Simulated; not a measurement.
# Hf_Al (+1) in a 54-atom cell of AlN (F-43m), part 2 of 2

One charge state (+1) of a substitutional impurity in AlN (F-43m), run in a cell of 54 host atoms with 1 Al taken out and 1 Hf put in.

Plane-wave PAW DFT, r2SCAN and PBEsol; relaxation and single points of a defect supercell at fixed charge in a uniform background.

So far. Step 3 (Single point on the relaxed structure): Under r2SCAN at the first k-point of a 2×2×2 shifted mesh, the highest filled state is spread over 27 of 54 atoms, and the lowest empty one, 4.85 eV above it, is spread over 24 of 54 atoms. Step 4 (Single point on the relaxed structure, PBEsol): Under PBEsol at the first k-point of a 2×2×2 shifted mesh, the highest filled state is spread over 27 of 54 atoms, and the lowest empty one, 4.17 eV above it, is spread over 29 of 54 atoms.

## (5) A twin run

The first relaxation is repeated from another random start, with a change in its input.

Contents of qp1.try0/input.yaml:

```yaml
crystal:
  lattice:
    - [0.0, 6.55463774, 6.55463774]
    - [6.55463774, 0.0, 6.55463774]
    - [6.55463774, 6.55463774, 0.0]
  atoms:
    - { symbol: Al, position: [0.0, 0.0, 0.0] }
    - { symbol: "N", position: [0.08333333, 0.08333333, 0.08333333] }
    - { symbol: Al, position: [0.0, 0.0, 0.33333333] }
    - { symbol: "N", position: [0.08333333, 0.08333333, 0.41666667] }
    - { symbol: Al, position: [0.0, 0.0, 0.66666667] }
    - { symbol: "N", position: [0.08333333, 0.08333333, 0.75] }
    - { symbol: Al, position: [0.0, 0.33333333, 0.0] }
    - { symbol: "N", position: [0.08333333, 0.41666667, 0.08333333] }
    - { symbol: Al, position: [0.0, 0.33333333, 0.33333333] }
    - { symbol: "N", position: [0.08333333, 0.41666667, 0.41666667] }
    - { symbol: Al, position: [0.0, 0.33333333, 0.66666667] }
    - { symbol: "N", position: [0.08333333, 0.41666667, 0.75] }
    - { symbol: Al, position: [0.0, 0.66666667, 0.0] }
    - { symbol: "N", position: [0.08333333, 0.75, 0.08333333] }
    - { symbol: Al, position: [0.0, 0.66666667, 0.33333333] }
    - { symbol: "N", position: [0.08333333, 0.75, 0.41666667] }
    - { symbol: Al, position: [0.0, 0.66666667, 0.66666667] }
    - { symbol: "N", position: [0.08333333, 0.75, 0.75] }
    - { symbol: Al, position: [0.33333333, 0.0, 0.0] }
    - { symbol: "N", position: [0.41666667, 0.08333333, 0.08333333] }
    - { symbol: Al, position: [0.33333333, 0.0, 0.33333333] }
    - { symbol: "N", position: [0.41666667, 0.08333333, 0.41666667] }
    - { symbol: Al, position: [0.33333333, 0.0, 0.66666667] }
    - { symbol: "N", position: [0.41666667, 0.08333333, 0.75] }
    - { symbol: Al, position: [0.33333333, 0.33333333, 0.0] }
    - { symbol: "N", position: [0.41666667, 0.41666667, 0.08333333] }
    - { symbol: Al, position: [0.33333333, 0.33333333, 0.33333333] }
    - { symbol: "N", position: [0.41666667, 0.41666667, 0.41666667] }
    - { symbol: Al, position: [0.33333333, 0.33333333, 0.66666667] }
    - { symbol: "N", position: [0.41666667, 0.41666667, 0.75] }
    - { symbol: Al, position: [0.33333333, 0.66666667, 0.0] }
    - { symbol: "N", position: [0.41666667, 0.75, 0.08333333] }
    - { symbol: Al, position: [0.33333333, 0.66666667, 0.33333333] }
    - { symbol: "N", position: [0.41666667, 0.75, 0.41666667] }
    - { symbol: Hf, position: [0.33333333, 0.66666667, 0.66666667] }
    - { symbol: "N", position: [0.41666667, 0.75, 0.75] }
    - { symbol: Al, position: [0.66666667, 0.0, 0.0] }
    - { symbol: "N", position: [0.75, 0.08333333, 0.08333333] }
    - { symbol: Al, position: [0.66666667, 0.0, 0.33333333] }
    - { symbol: "N", position: [0.75, 0.08333333, 0.41666667] }
    - { symbol: Al, position: [0.66666667, 0.0, 0.66666667] }
    - { symbol: "N", position: [0.75, 0.08333333, 0.75] }
    - { symbol: Al, position: [0.66666667, 0.33333333, 0.0] }
    - { symbol: "N", position: [0.75, 0.41666667, 0.08333333] }
    - { symbol: Al, position: [0.66666667, 0.33333333, 0.33333333] }
    - { symbol: "N", position: [0.75, 0.41666667, 0.41666667] }
    - { symbol: Al, position: [0.66666667, 0.33333333, 0.66666667] }
    - { symbol: "N", position: [0.75, 0.41666667, 0.75] }
    - { symbol: Al, position: [0.66666667, 0.66666667, 0.0] }
    - { symbol: "N", position: [0.75, 0.75, 0.08333333] }
    - { symbol: Al, position: [0.66666667, 0.66666667, 0.33333333] }
    - { symbol: "N", position: [0.75, 0.75, 0.41666667] }
    - { symbol: Al, position: [0.66666667, 0.66666667, 0.66666667] }
    - { symbol: "N", position: [0.75, 0.75, 0.75] }
  host:
    repeats: [3, 3, 3]
    atoms:
      - { symbol: Al, position: [0.0, 0.0, 0.0] }
      - { symbol: "N", position: [0.25, 0.25, 0.25] }
total_charge: 1
basis:
  ecutwfc: 500
  xc_grid: 2
hamiltonian:
  xc: r2scan
kpoints:
  mp_grid: { grid: [1, 1, 1], shift: [0.25, 0.25, 0.25] }
scf:
  occupations: { method: cold, width: 0.3 }
  max_iter: 100
output:
  forces: true
  charged_corrections:
    epsilon: 4.64
    static_epsilon: 8.52
    defect_position: [0.333333, 0.666667, 0.666667]
relax:
  f_tol: 0.02
  max_steps: 40
  random_displacement: { amplitude: 0.05, seed: 5249 }
```

Launch:

```sh
$ dft run input.yaml --threads 4 --pin off --max-ram 7536MiB --backend cpu --events-out ev --progress --plain --runs-dir out
```

Elapsed: 55 s, on 4 threads of Arm Neoverse V1, shared host; peak memory 1.2 GiB.

What was changed: wide smearing. The energy stays within 0.1 meV, so this change doesn't matter here.

From the caveats of place-levels on the r2SCAN run of this state at a 2×2×2 shifted mesh, each cut to its opening words:

- charge +1: it parts from the run at its places by a charge that spreads by about 2.1 Å along one vector (1.3 Å or more is wide), by its potential at epsilon 4.64, taken [...]

## (6) What came out

| Quantity | Value |
| --- | --- |
| charge | +1 |
| total moment | none, the run has no spin polarisation |
| energy gained in the first finished relaxation of this state as set up | 2.36 eV, from the randomly displaced start |
| largest displacement from the ideal sites (r2SCAN) | 0.12 Å |
| neighbours of Hf35 (r2SCAN) | N 2.01, N 2.01, N 2.01, N 2.02, Al 3.13, Al 3.13, Al 3.13, Al 3.14, Al 3.14, Al 3.14, Al 3.14, Al 3.14, Al 3.14, Al 3.15 Å |
| move of Hf35 off its site | 0.02 Å |
| highest filled state at the first k-point (r2SCAN, 2×2×2 shifted mesh) | spread over 27 of 54 atoms |
| lowest empty state at the first k-point (r2SCAN, 2×2×2 shifted mesh) | 4.85 eV above it, spread over 24 of 54 atoms |
| highest filled state at the first k-point (PBEsol, 2×2×2 shifted mesh) | spread over 27 of 54 atoms |
| lowest empty state at the first k-point (PBEsol, 2×2×2 shifted mesh) | 4.17 eV above it, spread over 29 of 54 atoms |

In words: At charge +1 the cell relaxes by 2.36 eV from its start (a figure that depends in part on that start) in its first finished relaxation; after the last one (r2SCAN) atoms stand up to 0.12 Å from the ideal sites; at the first k-point (r2SCAN, 2×2×2 shifted mesh) the highest filled state is spread over 27 of 54 atoms and the lowest empty one lies 4.85 eV above it. place-levels (r2SCAN) holds charge +1 at 0 μB, and puts (+1/0) at 3.85 eV above the valence top, with a gap of 3.93 eV. The energy fell by 2.363 eV from the randomly displaced start; against the sites as typed, N18 ends farthest off, by 0.12 Å, once the mean shift is taken out. Under r2SCAN at a 2×2×2 shifted mesh the largest force component on this structure is 0.15 eV/Å, so it isn't at rest in these settings. Against a neutral run at the same places, place-levels reads the difference in charge as wide (2.07 Å where it is widest against the cell, wide from 1.31 Å); the carrier so read can be that of either run. What this leaves open (r2SCAN results): r2SCAN makes the gap too small and tends to spread out bound carriers; spin–orbit coupling, which can matter with heavy atoms, is left out; force components of up to 0.15 eV/Å remain in a run at the final settings.

[Logs are printed without paths, hosts, clocks, repeated set-up lines and the standing remarks that a program may print on its own settings, such as how far it seeks lower states.]

[Hosts, paths, dates, database ids (printed as entryN), source tags and the programs' standing remarks are cut or masked in the printed files.]

[A defect's name tells the site on which it was built; relaxed atoms can leave that site.]

[For some hosts the program warned that the k-mesh of the response run may be too coarse for force constants and the static dielectric constant; such warnings are not shown here.]
